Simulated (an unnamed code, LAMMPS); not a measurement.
## Liquid HfO2 at 3173 K (129 atoms): from LDA to hybrid functionals

Aim: see how levels and forces of liquid HfO2 at 3173 K (129 atoms) change from semilocal to hybrid functionals, and at what cost.

Main program and level: unnamed code; Kohn-Sham DFT, PBE, PAW (set soft_2), plane waves.

Measured values to set the calculation against. A levitated bead of pure HfO2 was melted with a laser at 3173 K and the Hf-O distance was read from the X-ray pair distribution function (“The Structure of Liquid and Amorphous Hafnia”, 2017, PMC5706237): nearest Hf–O distance 2.05 Å at 3173 K; nearest Hf–Hf distance 3.67 Å at 3173 K; number of O about Hf 7 at 3173 K (by X-ray diffraction, two-Gaussian fit to T_X(r)).

This is a report of a sequence of runs, with most program output left out.

## Step 1: The starting structure

The cell holds 129 atoms: 43 Hf and 86 O. Cell: a = 12.261 Å, b = 12.261 Å, c = 12.261 Å, α = 90.0°, β = 90.0°, γ = 90.0°. 129 atoms (43 Zr, 86 O) placed at random at 4.77 g/cm³, melted at 4500 K for 20 ps at fixed volume with the Morse and Coulomb pair potential with partial charges (Pedone, Malavasi, Menziani, Cormack and Segre, J. Phys. Chem. B 110, 11780 (2006)). Snapshot at the end of a hold of 20 ps at 3173 K and fixed volume. Then Zr was replaced by Hf (the potential has no terms for the new elements, so the cell is a start for a DFT relaxation). The volume was set by a measured density of the final compound.

What the set-up can't give: The starting topology of bonds comes from the classical model, and needn't be the one that DFT or experiment would give. Sampling is at Γ alone, for a cell whose shortest periodic width is 12 Å. Spin–orbit coupling is left out, which matters for the levels of the heavy elements.

## Step 2: The classical run that made the cell

A classical potential supplies the starting structure, since it reaches far longer times than DFT.

This step: classical MD, Morse and Coulomb pair potential with partial charges (Pedone, Malavasi, Menziani, Cormack and Segre, J. Phys. Chem. B 110, 11780 (2006)) (LAMMPS 22 Jul 2025 - Update 4).

The input, in.lmp:

```
# melt-quench of Zr43O86
units metal
atom_style charge
boundary p p p
region box block 0 12.2605 0 12.2605 0 12.2605
create_box 2 box
mass 1 91.2240   # Zr
mass 2 15.9990   # O
create_atoms 1 random 43 403084 NULL overlap 1.5 maxtry 2000
create_atoms 2 random 86 403091 NULL overlap 1.5 maxtry 2000
pair_style hybrid/overlay pedone 5.5 coul/long 8.0
pair_coeff * * coul/long
pair_coeff 1 2 pedone 0.206237 2.479675 2.436997 1   # Zr-O
pair_coeff 2 2 pedone 0.042395 1.379316 3.618701 22   # O-O
set type 1 charge 2.4
set type 2 charge -1.2
kspace_style pppm 1.0e-4
neigh_modify delay 0 every 1 check yes
thermo_style custom step time temp pe press density
thermo_modify norm yes
timestep 0.002
thermo 100
min_style cg
minimize 1e-4 1e-4 200 2000
reset_timestep 0
velocity all create 4500 403085 mom yes dist gaussian
fix lim all nve/limit 0.05
fix lan all langevin 4500 4500 0.2 403086 zero yes
thermo 500
run 1000 post no
unfix lim
unfix lan
thermo 1666
fix md all nvt temp 4500 4500 0.2
run 10000 post no
unfix md
thermo 1666
fix md all nvt temp 4500 3173 0.2
run 5000 post no
unfix md
compute msd all msd com yes
thermo 2500
fix md all nvt temp 3173 3173 0.2
run 10000 post no
print "== T3173: mean square displacement over the hold $(c_msd[4]:%.2f) A^2"
unfix md
uncompute msd
write_dump all custom T3173.dump id type xs ys zs modify sort id
```

Command:

```sh
$ lmp -in in.lmp -log none -nocite
```

## Step 3: Plane-wave single point

This run is the reference for what follows, at a cutoff of 420 eV.

The input, input.yaml:

```yaml
crystal:
  lattice:
    - [12.2605, 0.0, 0.0]
    - [0.0, 12.2605, 0.0]
    - [0.0, 0.0, 12.2605]
  atoms:
    - { symbol: Hf, position: [0.2745, 0.61049, 0.51155] }
    - { symbol: Hf, position: [0.76572, 0.24998, 0.28381] }
    - { symbol: Hf, position: [0.01027, 0.37635, 0.0962] }
    - { symbol: Hf, position: [0.99843, 0.15268, 0.43422] }
    - { symbol: Hf, position: [0.25129, 0.23794, 0.12022] }
    - { symbol: Hf, position: [0.28257, 0.49653, 0.98226] }
    - { symbol: Hf, position: [0.03309, 0.91054, 0.79716] }
    - { symbol: Hf, position: [0.53041, 0.28881, 0.95434] }
    - { symbol: Hf, position: [0.59262, 0.46796, 0.46128] }
    - { symbol: Hf, position: [0.55295, 0.66616, 0.64593] }
    - { symbol: Hf, position: [0.49975, 0.70211, 0.00202] }
    - { symbol: Hf, position: [0.25998, 0.80954, 0.69982] }
    - { symbol: Hf, position: [0.60645, 0.99581, 0.94088] }
    - { symbol: Hf, position: [0.81141, 0.25827, 0.93948] }
    - { symbol: Hf, position: [0.28502, 0.15412, 0.515] }
    - { symbol: Hf, position: [0.07001, 0.18259, 0.72036] }
    - { symbol: Hf, position: [0.32627, 0.63593, 0.25637] }
    - { symbol: Hf, position: [0.1075, 0.90816, 0.4858] }
    - { symbol: Hf, position: [0.26945, 0.03214, 0.92198] }
    - { symbol: Hf, position: [0.75587, 0.06602, 0.63648] }
    - { symbol: Hf, position: [0.21015, 0.75206, 0.02781] }
    - { symbol: Hf, position: [0.83539, 0.83395, 0.07981] }
    - { symbol: Hf, position: [0.45927, 0.09997, 0.73455] }
    - { symbol: Hf, position: [0.85002, 0.97767, 0.2921] }
    - { symbol: Hf, position: [0.66176, 0.58992, 0.20958] }
    - { symbol: Hf, position: [0.87574, 0.50625, 0.3718] }
    - { symbol: Hf, position: [0.25462, 0.96932, 0.21466] }
    - { symbol: Hf, position: [0.7443, 0.77499, 0.44257] }
    - { symbol: Hf, position: [0.02052, 0.07567, 0.08142] }
    - { symbol: Hf, position: [0.80222, 0.3087, 0.56239] }
    - { symbol: Hf, position: [0.51212, 0.12463, 0.21463] }
    - { symbol: Hf, position: [0.43033, 0.38892, 0.66196] }
    [... 91 atom lines left out ...]
    - { symbol: O, position: [0.25749, 0.8524, 0.52816] }
    - { symbol: O, position: [0.7944, 0.93055, 0.50179] }
    - { symbol: O, position: [0.44203, 0.49555, 0.54336] }
    - { symbol: O, position: [0.14644, 0.48468, 0.53974] }
    - { symbol: O, position: [0.25505, 0.51523, 0.36218] }
    - { symbol: O, position: [0.8988, 0.13962, 0.2825] }
kpoints:
  mp_grid: { grid: [1, 1, 1] }
hamiltonian:
  xc: pbe
scf:
  occupations: { method: gaussian, width: 0.025 }
output:
  forces: true
  stress: true
  populations: true
  dos:
    method: { smearing: { sigma: 0.08 } }
    de: 0.1
    projected: { site_lists: { Hf: [Hf], O: [O] } }
  eigenvalues: true
  write_density: true
  write_potential: true
  volumetric_format: npy
```

Command:

```sh
$ dft run input.yaml --threads 5 --pin off --max-ram 76800MiB --backend cuda --events-out ev --progress --plain --runs-dir out
```

Wall time 6.1 s (1 × NVIDIA H100 80GB HBM3 with 5 threads of AMD EPYC 7R13 (Zen 3), shared host); peak memory 1.4 GiB; 7.9 s of CPU time.

That memory is the host's; the program planned up to 6.6 GiB on the GPU.

Numbers from this run:

```
free energy                                      : -724982.6581 eV
free energy per atom                             : -5620.0206 eV/atom
SCF cycles                                       : 12
pressure                                         : -9.186 GPa
r.m.s. force component                           : 1.464 eV/Å
longest force                                    : 7.06 eV/Å
Fermi energy                                     : 12.39 eV
gap (highest filled to lowest empty level) : 1.61 eV
spilling of the projection                       : 0.002904
```

The r.m.s. force component of 1.5 eV/Å and the pressure of -9.2 GPa set the scale for the differences below.

## Step 4: Functional HSE06

HSE06 mixes in a quarter of exact exchange at short range, which counters self-interaction, at a higher cost.

This step: Kohn-Sham DFT, HSE06, PAW (set soft_2), plane waves (unnamed code).

Edit input.yaml of step 3 so:

```diff
@@ -10,3 +10,3 @@
 hamiltonian:
-  xc: pbe
+  xc: hse06
 scf:
@@ -22,4 +22 @@
   eigenvalues: true
-  write_density: true
-  write_potential: true
-  volumetric_format: npy
```

Run time: 2.4 min. Hardware: 1 × NVIDIA H100 80GB HBM3 with 5 threads; peak memory 9.1 GiB; 9.1 min of CPU time.

That memory is the host's; the program planned up to 9.2 GiB on the GPU.

The program notes that the exchange threshold is loose for the stress and the SCF threshold is loose for the stress.

Forces differ from the reference by 159 meV/Å r.m.s., 11 % of their size; the pressure by -4.6 GPa and the gap by +1.3 eV. It took 2.4 min and 29 cycles; the reference's time can't be set against it, since the two runs asked for unlike analyses.

The run gave:

```
free energy                                      : -724979.8770 eV
free energy per atom                             : -5619.9990 eV/atom
SCF cycles                                       : 29
pressure                                         : -13.78 GPa
r.m.s. force component                           : 1.548 eV/Å
longest force                                    : 7.601 eV/Å
Fermi energy                                     : 12.13 eV
gap (highest filled to lowest empty level) : 2.938 eV
spilling of the projection                       : 0.003275
```

Length of the force by element and coordination:

```
element  coordination  atoms  mean length of the force (eV/Å)  spread  least  most
     Hf           all     43                             2.79    1.34  0.644  7.60
     Hf             5     11                             3.00    1.03   1.43  4.70
     Hf             6     27                             2.84    1.42  0.644  7.60
     Hf             7      5                             2.09    1.30  0.849  4.51
      O           all     86                             2.23    1.00  0.333  5.40
      O             2     17                             2.51    1.08   1.06  4.38
      O             3     59                             2.18   0.987  0.333  5.40
      O             4      9                             2.11   0.875  0.566  3.71
      O             5      1                             1.59       0   1.59  1.59
```

Löwdin charges by element and coordination (they lack the spilled electrons, 0.041 e an atom on average):

```
element  coordination  atoms  mean charge (e)  spread   least    most
     Hf           all     43             1.62  0.0735    1.46    1.75
     Hf             5     11             1.64  0.0797    1.46    1.73
     Hf             6     27             1.61    0.07    1.47    1.75
     Hf             7      5             1.62  0.0668    1.52    1.68
      O           all     86           -0.746  0.0445  -0.852  -0.653
      O             2     17           -0.747  0.0438  -0.836  -0.667
      O             3     59           -0.744  0.0465  -0.852  -0.653
      O             4      9           -0.754  0.0272  -0.813  -0.703
      O             5      1           -0.798       0  -0.798  -0.798
```

States in the cell by windows of 1 eV, zero at the Fermi level; the larger projections on atomic orbitals stand beside the total:

```
from (eV)  to (eV)  total   O p  Hf d   Hf f
      -18      -17  150.5   0.2   0.1  149.8
      -17      -16  241.8   0.4   0.1  240.4
      -16      -15  159.1   0.4   0.1  158.1
      -15      -14   50.6   0.1   0.0   50.2
      -14       -9    0.0   0.0   0.0    0.0
       -9       -8    7.9   5.7   1.5    0.0
       -8       -7   62.3  44.9  12.7    0.1
       -7       -6   94.9  71.5  18.9    0.2
       -6       -5   96.6  77.6  14.4    0.2
       -5       -4  102.1  87.0  10.8    0.2
       -4       -3   90.9  81.5   6.4    0.2
       -3       -2   54.5  49.8   3.1    0.1
       -2       -1    6.8   6.3   0.3    0.0
       -1        1    0.0   0.0   0.0    0.0
        1        2    7.3   0.8   4.9    0.0
        2        3   47.4   4.6  37.5    0.0
        3        4   79.5   8.5  62.3    0.0
        4        5   84.7  10.8  62.5    0.0
```

The curve was stored every 0.10 eV, coarse against its broadening of 0.08 eV, so these counts are rough.

Between -26 and -18 eV lie 172 more states.

The stored curve holds about 1290 of the 1634 electrons; the rest, give or take the few that broadening carries across the Fermi level, lie in deeper levels below its range.

The levels nearest the highest filled one (over half full), pooled over k-points and spins:

```
level less the highest filled one (eV)  occupation
                                -0.658           2
                                -0.627           2
                                -0.575           2
                                -0.506           2
                                -0.196           2
                                     0           2
                                  2.94           0
                                  3.23           0
                                  3.38           0
                                  3.41           0
                                  3.50           0
                                  3.62           0
```

## Step 5: Functional r2SCAN (500 eV)

The meta-GGA r2SCAN uses the kinetic energy density as well as the density and its gradient. Besides, the cutoff goes from 420 to 500 eV.

This step: Kohn-Sham DFT, r2SCAN, PAW (set soft_2), plane waves (unnamed code).

Edit input.yaml of step 4 so:

```diff
@@ -10,3 +10,3 @@
 hamiltonian:
-  xc: hse06
+  xc: r2scan
 scf:
```

Elapsed: 7.1 s, on 1 × NVIDIA H100 80GB HBM3 with 5 threads; peak memory 1.6 GiB; 9.8 s of CPU time.

That memory is the host's; the program planned up to 7.7 GiB on the GPU.

Forces differ from the reference by 104 meV/Å r.m.s., 7.1 % of their size; the pressure by -4.6 GPa and the gap by +0.36 eV.

## Step 6: Functional LDA

LDA has no gradient correction and tends to overbind.

This step: Kohn-Sham DFT, LDA, PAW (set soft_2), plane waves (unnamed code).

Edit input.yaml of step 5 so:

```diff
@@ -10,3 +10,3 @@
 hamiltonian:
-  xc: r2scan
+  xc: lda
 scf:
```

Run time: 4.9 s. Hardware: 1 × NVIDIA H100 80GB HBM3 with 5 threads; peak memory 1.4 GiB.

That memory is the host's; the program planned up to 6.6 GiB on the GPU.

Forces differ from the reference by 184 meV/Å r.m.s., 13 % of their size; the pressure by -9.7 GPa and the gap by -0.10 eV.

## Step 7: Functional PBE0

PBE0 mixes in a quarter of exact exchange at all ranges.

This step: Kohn-Sham DFT, PBE0, PAW (set soft_2), plane waves (unnamed code).

Edit input.yaml of step 6 so:

```diff
@@ -10,3 +10,3 @@
 hamiltonian:
-  xc: lda
+  xc: pbe0
 scf:
```

The job ended after 2.3 min (1 × NVIDIA H100 80GB HBM3 with 5 threads; peak memory 9 GiB; 9.1 min of CPU time).

That memory is the host's; the program planned up to 9.2 GiB on the GPU.

Forces differ from the reference by 158 meV/Å r.m.s., 11 % of their size; the pressure by -4.6 GPa and the gap by +2.1 eV. It took 2.3 min and 28 cycles; the reference's time can't be set against it, since the two runs asked for unlike analyses.

## Step 8: Functional PBEsol

PBEsol restores the gradient expansion of exchange for slowly varying densities and usually gives shorter bonds in solids than PBE.

This step: Kohn-Sham DFT, PBEsol, PAW (set soft_2), plane waves (unnamed code).

Edit input.yaml of step 7 so:

```diff
@@ -10,3 +10,3 @@
 hamiltonian:
-  xc: pbe0
+  xc: pbesol
 scf:
```

It took 5.5 s on 1 × NVIDIA H100 80GB HBM3 with 5 threads; peak memory 1.4 GiB; 6.7 s of CPU time.

That memory is the host's; the program planned up to 6.6 GiB on the GPU.

Forces differ from the reference by 94 meV/Å r.m.s., 6.5 % of their size; the pressure by -5.2 GPa and the gap by -0.049 eV.

## Step 9: Functional B3LYP

B3LYP mixes in a fifth of exact exchange at all ranges, with LYP correlation.

This step: Kohn-Sham DFT, B3LYP, PAW (set soft_2), plane waves (unnamed code).

Edit input.yaml of step 8 so:

```diff
@@ -10,3 +10,3 @@
 hamiltonian:
-  xc: pbesol
+  xc: b3lyp
 scf:
```

The job ended after 2.3 min (1 × NVIDIA H100 80GB HBM3 with 5 threads; peak memory 9 GiB).

That memory is the host's; the program planned up to 9.2 GiB on the GPU.

Forces differ from the reference by 129 meV/Å r.m.s., 8.8 % of their size; the pressure by -0.62 GPa and the gap by +1.7 eV. It took 2.3 min and 26 cycles; the reference's time can't be set against it, since the two runs asked for unlike analyses.

## Step 10: Another try, on a changed input

The input is spoilt on purpose; the run shows how that looks.

This step: Kohn-Sham DFT, PBE, PAW (set soft_2), plane waves (unnamed code).

input.yaml, the sections that differ from step 9:

```yaml
hamiltonian:
  xc: pbe
scf:
  occupations: { method: fermi_dirac, width: 0.3 }
  n_extra_bands: 0
  max_iter: 75
output:
  forces: true
# crystal, kpoints: as in step 9
```

The job ended after 0.07 s (5 threads; peak memory 0.091 GiB).

The run ended with an error.

The program's message: “Error: inconsistent input (scf.n_extra_bands, scf.occupations.method): n_bands = 817 leaves no empty band above the 817 bands per channel that the deck's 1634 electrons occupy, and the occupations sea …”

The fault in the input: too few bands (scf.n_extra_bands = 0, scf.occupations.method = "fermi_dirac" and scf.occupations.width = 0.3). The fix is to take out scf.n_extra_bands.

## Step 11: With accuracy = "medium" and hamiltonian.xc = "lda"

LDA has no gradient correction and tends to overbind. Changed here: accuracy = "medium" and hamiltonian.xc = "lda".

This step: Kohn-Sham DFT, LDA, PAW (set soft_2), plane waves (unnamed code).

input.yaml, the sections that differ from step 10:

```yaml
hamiltonian:
  xc: lda
scf:
  occupations: { method: gaussian, width: 0.025 }
output:
  forces: true
  stress: true
  populations: intrinsic
  dos:
    method: { smearing: { sigma: 0.15 } }
    de: 0.1
    projected: { site_lists: { Hf: [Hf], O: [O] } }
  eigenvalues: true
accuracy: medium
# crystal, kpoints: as in step 10
```

The job ended after 6.2 s (1 × NVIDIA H100 80GB HBM3 with 5 threads; peak memory 1.4 GiB; 7.2 s of CPU time).

That memory is the host's; the program planned up to 6.6 GiB on the GPU.

Forces differ from the reference by 184 meV/Å r.m.s., 13 % of their size; the pressure by -9.7 GPa and the gap by -0.10 eV.

## Step 12: Cost against change

Each row is set against the plane-wave reference (Kohn-Sham DFT, PBE, PAW (set soft_2), plane waves; r.m.s. force component 1.46 eV/Å). Times are for 1 × NVIDIA H100 80GB HBM3 with 5 threads of AMD EPYC 7R13 (Zen 3), shared host. The reference's time includes grids, which some other runs skip.

```
                                           run  Δ force, r.m.s. (meV/Å)  share of r.m.s. force (%)  Δ pressure (GPa)  Δ gap (eV)  cycles     time  host memory (GiB)  planned on the GPU (GiB)
                                     reference                        -                          -                 -           -      12    6.1 s                1.4                       6.6
                              functional HSE06                      159                       10.9             -4.59        1.33      29  2.4 min                9.1                       9.2
                    functional r2SCAN (500 eV)                      104                       7.07             -4.64       0.359      12    7.1 s                1.6                       7.7
                                functional LDA                      184                       12.6             -9.68      -0.102      12    4.9 s                1.4                       6.6
                               functional PBE0                      158                       10.8             -4.59        2.08      28  2.3 min                9.0                       9.2
                             functional PBEsol                     94.4                       6.45             -5.16      -0.049      12    5.5 s                1.4                       6.6
                              functional B3LYP                      129                       8.80            -0.625        1.66      26  2.3 min                9.0                       9.2
accuracy = "medium" and hamiltonian.xc = "lda"                      184                       12.6             -9.68      -0.102      12    6.2 s                1.4                       6.6
```

(Continued in part 2 of 2.)

[Logs are printed without paths, hosts, clocks, repeated set-up lines and the standing remarks that a program may print on its own settings, such as how far it seeks lower states.]

[Hosts, paths, dates, database ids (printed as entryN), source tags and the programs' standing remarks are cut or masked in the printed files.]
